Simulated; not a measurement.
# ThTi2O6 (C2/m):V_O (site 2), thermodynamic levels from a 72-atom cell

Aim: at which Fermi levels does V_O (site 2) in ThTi2O6 (C2/m) change its charge? The model is a cell of 72 host atoms with 1 O taken out.

Calculated with an electronic-structure code; place-levels on PBEsol runs: charge-transition levels and formation energies with image-charge correction and potential alignment at the atomic sites; PAW set soft_1.

### 1. Set-up

The cell holds 71 atoms: 8 Th, 16 Ti and 47 O. Cell: a = 7.618 Å, b = 10.564 Å, c = 13.084 Å, α = 71.9°, β = 73.1°, γ = 68.9°. It derives from ThTi2O6 (space group C2/m). Nearest the centre at fractional (0.173, 0.602, 0.553): Ti29 at 1.87 Å, Th28 at 2.32 Å, Th63 at 2.32 Å, O66 at 2.63 Å, O31 at 2.63 Å, O9 at 2.65 Å, O34 at 2.74 Å, O14 at 3.17 Å.

Coordinates:

```xyz
71
Lattice="0.0000 -7.6176 0.0000 -9.8532 -3.8088 0.0370 -2.9386 -3.8088 -12.1679" Properties=species:S:1:pos:R:3 pbc="T T T"
Th    0.0000    0.0000    0.0000
Ti   -1.8246   -1.9044   -2.3883
Ti   -4.5713   -5.7132   -3.6772
O    -1.3287   -3.8088   -2.4441
O    -5.0672   -3.8088   -3.6214
O    -1.1595   -1.9044   -0.6417
O    -2.7883   -5.7132   -4.1853
O    -3.6076   -1.9044   -1.8801
O    -5.2365   -5.7132   -5.4238
Th   -1.4693   -1.9044   -6.0840
Ti   -3.2939   -3.8088   -8.4722
Ti   -6.0406   -7.6176   -9.7612
O    -2.7980   -5.7132   -8.5281
O    -6.5364   -5.7132   -9.7053
O    -2.6287   -3.8088   -6.7257
O    -4.2576   -7.6176  -10.2693
O    -5.0769   -3.8088   -7.9641
O    -6.7057   -7.6176  -11.5077
Th   -4.9266   -1.9044    0.0185
Ti   -6.7512   -3.8088   -2.3698
Ti   -9.4979   -7.6176   -3.6587
O    -6.2554   -5.7132   -2.4256
O    -9.9938   -5.7132   -3.6029
O    -6.0861   -3.8088   -0.6232
O    -7.7149   -7.6176   -4.1668
O    -8.5342   -3.8088   -1.8617
O   -10.1631   -7.6176   -5.4053
Th   -6.3959   -3.8088   -6.0655
Ti   -8.2205   -5.7132   -8.4537
Ti  -10.9672   -9.5221   -9.7427
O    -7.7247   -7.6176   -8.5096
O   -11.4631   -7.6176   -9.6869
O    -9.1842   -9.5221  -10.2508
O   -10.0035   -5.7132   -7.9456
O   -11.6324   -9.5221  -11.4892
Th    0.0000   -3.8088    0.0000
Ti   -1.8246   -5.7132   -2.3883
Ti   -4.5713   -9.5221   -3.6772
O    -1.3287   -7.6176   -2.4441
O    -5.0672   -7.6176   -3.6214
O    -1.1595   -5.7132   -0.6417
O    -2.7883   -9.5221   -4.1853
O    -3.6076   -5.7132   -1.8801
O    -5.2365   -9.5221   -5.4238
Th   -1.4693   -5.7132   -6.0840
Ti   -3.2939   -7.6176   -8.4722
Ti   -6.0406  -11.4265   -9.7612
O    -2.7980   -9.5221   -8.5281
O    -6.5364   -9.5221   -9.7053
O    -2.6287   -7.6176   -6.7257
O    -4.2576  -11.4265  -10.2693
O    -5.0769   -7.6176   -7.9641
O    -6.7057  -11.4265  -11.5077
Th   -4.9266   -5.7132    0.0185
Ti   -6.7512   -7.6176   -2.3698
Ti   -9.4979  -11.4265   -3.6587
O    -6.2554   -9.5221   -2.4256
O    -9.9938   -9.5221   -3.6029
O    -6.0861   -7.6176   -0.6232
O    -7.7149  -11.4265   -4.1668
O    -8.5342   -7.6176   -1.8617
O   -10.1631  -11.4265   -5.4053
Th   -6.3959   -7.6176   -6.0655
Ti   -8.2205   -9.5221   -8.4537
Ti  -10.9672  -13.3309   -9.7427
O    -7.7247  -11.4265   -8.5096
O   -11.4631  -11.4265   -9.6869
O    -7.5554   -9.5221   -6.7072
O    -9.1842  -13.3309  -10.2508
O   -10.0035   -9.5221   -7.9456
O   -11.6324  -13.3309  -11.4892
```

Known beforehand: the electronic dielectric constant, principal values (5.17, 5.68, 5.77), and the static one, principal values (19.78, 32.54, 40.35), from a response run on this crystal (DFPT, PBEsol) at that run's own cell.

The cell's shortest repeat is 7.6 Å.

### 2. Charge states

A transition level is the Fermi level at which two charge states cost the same, so each charge needs its own total energy, at its own relaxed structure.

Random displacements of about 0.05 Å break the site symmetry at the start, so that the relaxation can reach a distorted minimum if there is one. Forces are taken at the zone centre alone. The cell holds 1 electron more than the neutral one, with a uniform background that keeps it neutral on the whole. The electron count is odd, so at least one spin is unpaired; this run locks the moment at 1 μB.

One of the inputs; charge, spin and start change from state to state.

The input, qm1_M1.relax_smeared/input.yaml:

```yaml
crystal:
  lattice:
    - [0.0, -3.80882009, 0.0]
    - [-4.92662436, -1.90441005, 0.01848505]
    - [-1.46928138, -1.90441005, -6.08396302]
  atoms:
    - { symbol: Th, position: [0.0, 0.0, 0.0] }
    - { symbol: Ti, position: [0.176814, 0.253052, 0.39332] }
    - { symbol: Ti, position: [0.823186, 0.746948, 0.60668] }
    - { symbol: O, position: [0.724027, 0.149763, 0.402183] }
    - { symbol: O, position: [0.275973, 0.850237, 0.597817] }
    - { symbol: O, position: [0.345101, 0.203703, 0.106094] }
    - { symbol: O, position: [0.975249, 0.360478, 0.689024] }
    - { symbol: O, position: [0.024751, 0.639522, 0.310976] }
    - { symbol: O, position: [0.654899, 0.796297, 0.893906] }
  supercell: [2, 2, 2]
  defects: [{ vacancy: 32 }]
total_charge: -1
basis:
  ecutwfc: 420
  xc_grid: 2
hamiltonian:
  xc: pbesol
  pseudopotentials: { kind: paw, paw: { folder: soft_1 }, xc_functional: pbe }
kpoints:
  mp_grid: { grid: [1, 1, 1] }
magnetization:
  spin_polarized: true
  initial_magnetization: 1
  spin_locking: { lock_magnetization: hard }
scf:
  occupations: { method: fermi_dirac, width: 0.01 }
  max_iter: 60
output:
  forces: true
  charged_corrections:
    epsilon: [[5.55, 0.0, 0.29], [0.0, 5.68, 0.0], [0.29, 0.0, 5.39]]
    static_epsilon: [[24.55, 0.0, 6.17], [0.0, 40.35, 0.0], [6.17, 0.0, 27.77]]
    defect_position: [0.172551, 0.601852, 0.553047]
relax:
  f_tol: 0.02
  max_steps: 60
  random_displacement: { amplitude: 0.05, seed: 9740 }
checkpoint:
  write: "../qm1_M1.relax_smeared.run"
  compress: false
  write_wavefunctions: true
  write_every: 100000
```

The run is started by

```sh
$ dft run input.yaml --threads 4 --pin off --max-ram 17899MiB --backend cpu --events-out ev --progress --plain --runs-dir out
```

The energy is taken again at one point at (¼, ¼, ¼), on the same structure.

The run of this state that the levels use, under PBEsol:

The input, qm1_M1.semi/input.yaml:

```yaml
crystal:
  checkpoint: "../qm1_M1.relax_smeared.run"
  host: checkpoint
total_charge: -1
basis:
  ecutwfc: 420
  xc_grid: 2
hamiltonian:
  xc: pbesol
  pseudopotentials: { kind: paw, paw: { folder: soft_1 }, xc_functional: pbe }
kpoints:
  mp_grid: { grid: [1, 1, 1], shift: [0.25, 0.25, 0.25] }
magnetization:
  spin_polarized: true
  initial_magnetization: 1
  spin_locking: { lock_magnetization: hard }
scf:
  occupations: { method: fermi_dirac, width: 0.01 }
  max_iter: 60
output:
  forces: true
  charged_corrections:
    epsilon: [[5.55, 0.0, 0.29], [0.0, 5.68, 0.0], [0.29, 0.0, 5.39]]
    static_epsilon: [[24.55, 0.0, 6.17], [0.0, 40.35, 0.0], [6.17, 0.0, 27.77]]
    defect_position: [0.172551, 0.601852, 0.553047]
  eigenvalues: true
  eigenstates: { localisation: true }
  populations: true
  efg: {}
  write_density: true
  write_potential: true
  volumetric_format: npy
checkpoint:
  read: "../qm1_M1.relax_smeared.run"
  write: "../qm1_M1.semi.run"
  compress: false
  write_wavefunctions: false
  write_every: 100000
```

Relaxations under PBEsol at the zone centre alone; times on 4 threads of Arm Neoverse V2, shared host:

```
charge  moment (μB)  occupations        outcome  steps  largest displacement against the far atoms (Å)     time
    −1            1        fixed  not converged      1                                               -  2.3 min
    −1            1  fermi-dirac      converged      8                                            0.19  5.5 min
     0            0        fixed  not converged      1                                               -     48 s
     0            0  fermi-dirac      converged     19                                            0.30  3.4 min
    +1            1        fixed      converged     10                                            0.20    3 min
    +2            0        fixed      converged      8                                            0.29     70 s
```

Single points under PBEsol at one point at (¼, ¼, ¼); times on 4 threads of Arm Neoverse V2, shared host:

```
charge  moment (μB)  occupations    outcome     time
    −1            1  fermi-dirac  converged  2.1 min
     0            0  fermi-dirac  converged     40 s
    +1            1  fermi-dirac  converged     85 s
    +2            0  fermi-dirac  converged     36 s
```

Distances (Å) from the ideal centre to the nearest atoms after relaxation with PBEsol:

```
charge  moment (μB)       1.       2.       3.      4.       5.       6.
    −1            1  Ti 2.00  Th 2.37  Th 2.38  O 2.46   O 2.47   O 2.48
     0            0  Ti 2.16   O 2.39   O 2.39  O 2.42  Th 2.48  Th 2.48
    +1            1  Ti 2.02  Th 2.36  Th 2.40  O 2.46   O 2.46   O 2.50
    +2            0  Ti 2.16   O 2.38   O 2.39  O 2.45  Th 2.46  Th 2.47
```

### 3. Levels against the band edges, PBEsol

A charged cell interacts with its images and the background, and its potential has another zero than the host's. place-levels removes the first by a point-charge model, screened by the static dielectric constant since the ions have relaxed around the charge, and the second by comparing potentials at atoms far from the defect.

The host is a run of the defect-free crystal in the same cutoffs, grids and k-points, so that basis and sampling errors cancel in part in the differences. The host is run in a cell of 9 atoms on a matching mesh. Its band edges are searched through the zone by a band path, so the gap is smaller than, or equal to, that on the mesh. Chemical potentials are energies per atom of O (O2 molecule), run with the same functional and cutoff.

The input, levels.semi.yaml:

```yaml
host:
  run: host.semi.run
states: [qm1_M1.semi.run, q0.semi.run, qp1_M1.semi.run, qp2.semi.run]
geometry_from:
  qm1_M1.semi.run: qm1_M1.relax_smeared.run
  q0.semi.run: q0.relax_smeared.run
  qp1_M1.semi.run: qp1_M1.relax.run
  qp2.semi.run: qp2.relax.run
  host.semi.run: host.relax.run
chemical_potentials:
  O:
    energy: -558.291301
    dataset: <sha256 of the dataset>
```

The run is started by

```sh
$ dft place-levels levels.semi.yaml -- --threads 4 --pin off --max-ram 17899MiB
```

Numbers of over 12 decimals in the logs are rounded to 6 here.

The program printed:

```text
[... repeated set-up lines and file paths are left out, and long positions are rounded to six places ...]
(+2/+1) 2.901 eV above the valence edge, 0.081 eV under the conduction edge
(+1/0) 2.992 eV above the valence edge (+3.283 eV without the band-filling correction), in the conduction band
(0/-1) 3.057 eV above the valence edge (+2.930 eV without the band-filling correction), in the conduction band
formation energy of charge +2: -0.043 eV with the Fermi level at the valence edge
formation energy of charge +1: +2.858 eV with the Fermi level at the valence edge
formation energy of charge 0: +5.849 eV with the Fermi level at the valence edge
formation energy of charge -1: +8.906 eV with the Fermi level at the valence edge
  edges by pbesol, gap 2.982 eV; the host is sampled to repeats of 10.56 Å
  the defect's cells are sampled to repeats of 10.56 Å, like sampling
  charge +2: -170577.1247 eV with its correction of -0.034 eV, at epsilon [[24.55, 0, 6.17], [0, 40.35, 0], [6.17, 0, 27.77]], aligned at sites: -0.1402 eV, mean over 57 atomic sites at or beyond 3.81 Å from the host's site at [0.1723, 0.6024, 0.5531] by the [...]
  charge +1: -170565.7373 eV with its correction of -0.050 eV, at epsilon [[24.55, 0, 6.17], [0, 40.35, 0], [6.17, 0, 27.77]], aligned at sites: -0.1119 eV, mean over 57 atomic sites at or beyond 3.81 Å from the host's site at [0.1723, 0.6024, 0.5531] by the [...]
  charge 0: +0.000 eV for its dipole among its images, +0.000 omitted
  states[1] (q0.semi.run): levels filled in part (TS 0.007 eV): its energy is of no whole electron's
  charge -1: -170542.5505 eV with its correction of +0.018 eV, at epsilon [[24.55, 0, 6.17], [0, 40.35, 0], [6.17, 0, 27.77]], aligned at sites: +0.0438 eV, mean over 57 atomic sites at or beyond 3.81 Å from the host's site at [0.1723, 0.6024, 0.5531] by the [...]
  states[0] (qm1_M1.semi.run): levels filled in part (TS 0.006 eV): its energy is of no whole electron's
  of states[3] (qp2.semi.run): how wide its charge is, is not read beside other atoms or cores, and a band state would take no correction. [...]
  of states[2] (qp1_M1.semi.run): how wide its charge is, is not read beside other atoms or cores, and a band state would take no correction. [...]
  of states[1] (q0.semi.run): a band-filling correction moves a carrier to the host's band edge, which changes its energy by -0.291 eV; [...]
  of states[0] (qm1_M1.semi.run): how wide its charge is, is not read beside other atoms or cores, and a band state would take no correction. [...]
```

Run time: 0.24 s. Hardware: 4 threads of Arm Neoverse V2, shared host.

Levels between the charges placed, in eV above the valence top:

```
        gap (eV)  (+2/+1)  (+1/0)  (0/−1)
PBEsol      2.98     2.90    2.99    3.06
```

Corrections by state:

```
charge  moment (μB)  image terms and alignment (eV)  band filling (eV)                                  ε used  over the lowest of its charge, as the program ranks them, band filling apart (eV)
    +2          0.0                          -0.034                  -  principal values (19.78, 32.54, 40.35)                                                                              0.000
    +1          1.0                          -0.050                  -  principal values (19.78, 32.54, 40.35)                                                                              0.000
     0          0.0                           0.000             -0.291                                       -                                                                              0.000
    −1          1.0                           0.018             -0.165  principal values (19.78, 32.54, 40.35)                                                                              0.000
```

From the program's caveats on the states, each cut to its opening words:

- charge +2, +1 (1 μB), −1 (1 μB): how wide its charge is, is not read beside other atoms or cores, and a band state would take no correction
- charge +2: the host's ions (past the first shell or, of a walk that freed a part, those that it held) aren't shown at rest: they stand up to 0.259 Å off their sites, 1.20 [...]
- charge +1 (1 μB): its sublattices stand up to 0.0198 Å off the host's, which by the two runs' forces adds about +0.01 eV to its energy against the host's, and moves the band [...]
- charge 0: a band-filling correction moves a carrier to the host's band edge, which changes its energy by -0.291 eV
- charge 0: its sublattices stand up to 0.0515 Å off the host's, which by the two runs' forces adds about +0.04 eV to its energy against the host's, and moves the band [...]
- charge −1 (1 μB): a band-filling correction moves a carrier to the host's band edge, which changes its energy by -0.165 eV
- charge −1 (1 μB): its alignment with the host at atomic sites is doubtful: the mean over the far sites moves by -0.0508 eV from their farther parts to their nearer, more than [...]
- charge −1 (1 μB): the host's ions (past the first shell or, of a walk that freed a part, those that it held) aren't shown at rest: they stand up to 0.189 Å off their sites, 1.61 [...]
- charge −1 (1 μB): its sublattices stand up to 0.0224 Å off the host's, which by the two runs' forces adds about -0.01 eV to its energy against the host's, and moves the band [...]
- charge −1 (1 μB): its displacements don't fall off away from the defect: farther atoms stand 0.023 Å off the host's places

Chemical potentials of the elements' reference phases, run alike. Formation energies (elemental references), with the Fermi level at the valence top and at the conduction bottom (gap 2.98 eV):

```
charge  at valence top (eV)  at conduction bottom (eV)  correction included (eV)
    +2                -0.04                       5.92                     -0.03
    +1                 2.86                       5.84                     -0.05
     0                 5.85                       5.85                     -0.29
    −1                 8.91                       5.92                     -0.15
```

Fermi level (eV), lowest formation energy (eV) and a bar from the least value:
```
     0.00      -0.04 
     0.27       0.50 ###
     0.54       1.04 ######
     0.81       1.58 ########
     1.08       2.12 ###########
     1.35       2.67 ##############
     1.63       3.21 #################
     1.90       3.75 ###################
     2.17       4.30 ######################
     2.44       4.84 #########################
     2.71       5.38 ############################
     2.98       5.84 ##############################
```

Transition levels lie at 2.90 eV (+2/+1) above the valence top.

### 4. What a wrong or other choice does

The levels are placed again with one choice changed, to see how much they rest on it.

levels.semi.try.yaml is levels.semi.yaml with these lines changed:

```diff
+epsilon: 1.0001
+static_epsilon: 1.0001
```

The run is started by

```sh
$ dft place-levels levels.semi.try.yaml -- --threads 4 --pin off --max-ram 17899MiB
```

The program printed:

```text
(+2/+1) 0.044 eV beneath the valence edge (-1.160 eV without the band-filling correction), in the valence band
(+1/0) 1.932 eV above the valence edge, 1.050 eV under the conduction edge
[...]
formation energy of charge +2: +4.252 eV with the Fermi level at the valence edge
formation energy of charge +1: +4.208 eV with the Fermi level at the valence edge
formation energy of charge 0: +6.141 eV with the Fermi level at the valence edge
formation energy of charge -1: +9.123 eV with the Fermi level at the valence edge
  edges by pbesol, gap 2.982 eV; the host is sampled to repeats of 10.56 Å
[... the lines on each state left out ...]
```

The job ended after 0.22 s (4 threads of Arm Neoverse V2, shared host).

The change: no screening of the image charge.

Levels in eV above the valence top; the changed ones are not the defect's:

```
           gap (eV)  (+2/+1)  (+1/0)  (0/−1)
  changed      2.98    -0.04    1.93    2.98
as set up      2.98     2.90    2.99    3.06
```

The largest shift is 2.94 eV, band-filling terms included.

### 5. Results

```
gap of the host                                                             : 2.98 eV (PBEsol)
level (plus 2/plus 1)                                                       : 2.90 eV above the valence top
level (plus 1/0)                                                            : 2.99 eV above the valence top, past the conduction bottom (3.28 eV above the valence top without the band-filling term)
level (0/minus 1)                                                           : 3.06 eV above the valence top, past the conduction bottom (2.93 eV above the valence top without the band-filling term)
lowest of the charges placed, just above the valence top (0.02 eV)          : +2
lowest of the charges placed, just below the conduction bottom (0.02 eV)    : +1
lowest formation energy at mid-gap of the charges run, elemental references : 2.94 eV
```

In words: Of the charges placed (−1, 0, +1 and +2), the lowest changes at 2.90 eV (+2/+1) above the valence top, in a gap of 2.98 eV. (+2/+1) lies 0.08 eV from a band edge, less than the doubt on such levels. Charges above +2 were not placed, so these runs say nothing of levels that involve them. States placed: +2 at 0 μB; +1 at 1 μB; 0 at 0 μB; −1 at 1 μB. Other spin states or structures, where not listed, weren't placed. The program finds carriers beyond a band edge of the host and adds a band-filling term at charge −1 (-0.16 eV) and 0 (-0.29 eV); steps to such a charge show no bound level, and a defect level inside a band would be read the same way. Charge 0 ran without spin polarisation alone, with filled and empty levels under 1 eV apart; a triplet, if lower, would move its levels. The program doubts the alignment of potentials for at least one state, a sign that the cell is small. Limits: one k-point off the zone centre stands for the whole zone; the images are only 7.6 Å apart; PBEsol makes the gap too small and tends to spread out bound carriers; where a gas molecule sets a chemical potential or the host's formation energy, its binding is uncorrected; spin–orbit coupling, which can matter with heavy atoms, is left out; force components of up to 0.27 eV/Å remain in a run at the final settings.

[Logs are printed without paths, hosts, clocks, repeated set-up lines and the standing remarks that a program may print on its own settings, such as how far it seeks lower states.]

[Hosts, paths, dates, database ids (printed as entryN), source tags and the programs' standing remarks are cut or masked in the printed files.]

[Where a table of states has a column of steps, it counts the stored structures, which are thinned; the runs took as many ionic steps or more.]

[A defect's name tells the site on which it was built; relaxed atoms can leave that site.]

[For some hosts the program warned that the k-mesh of the response run may be too coarse for force constants and the static dielectric constant; such warnings are not shown here.]
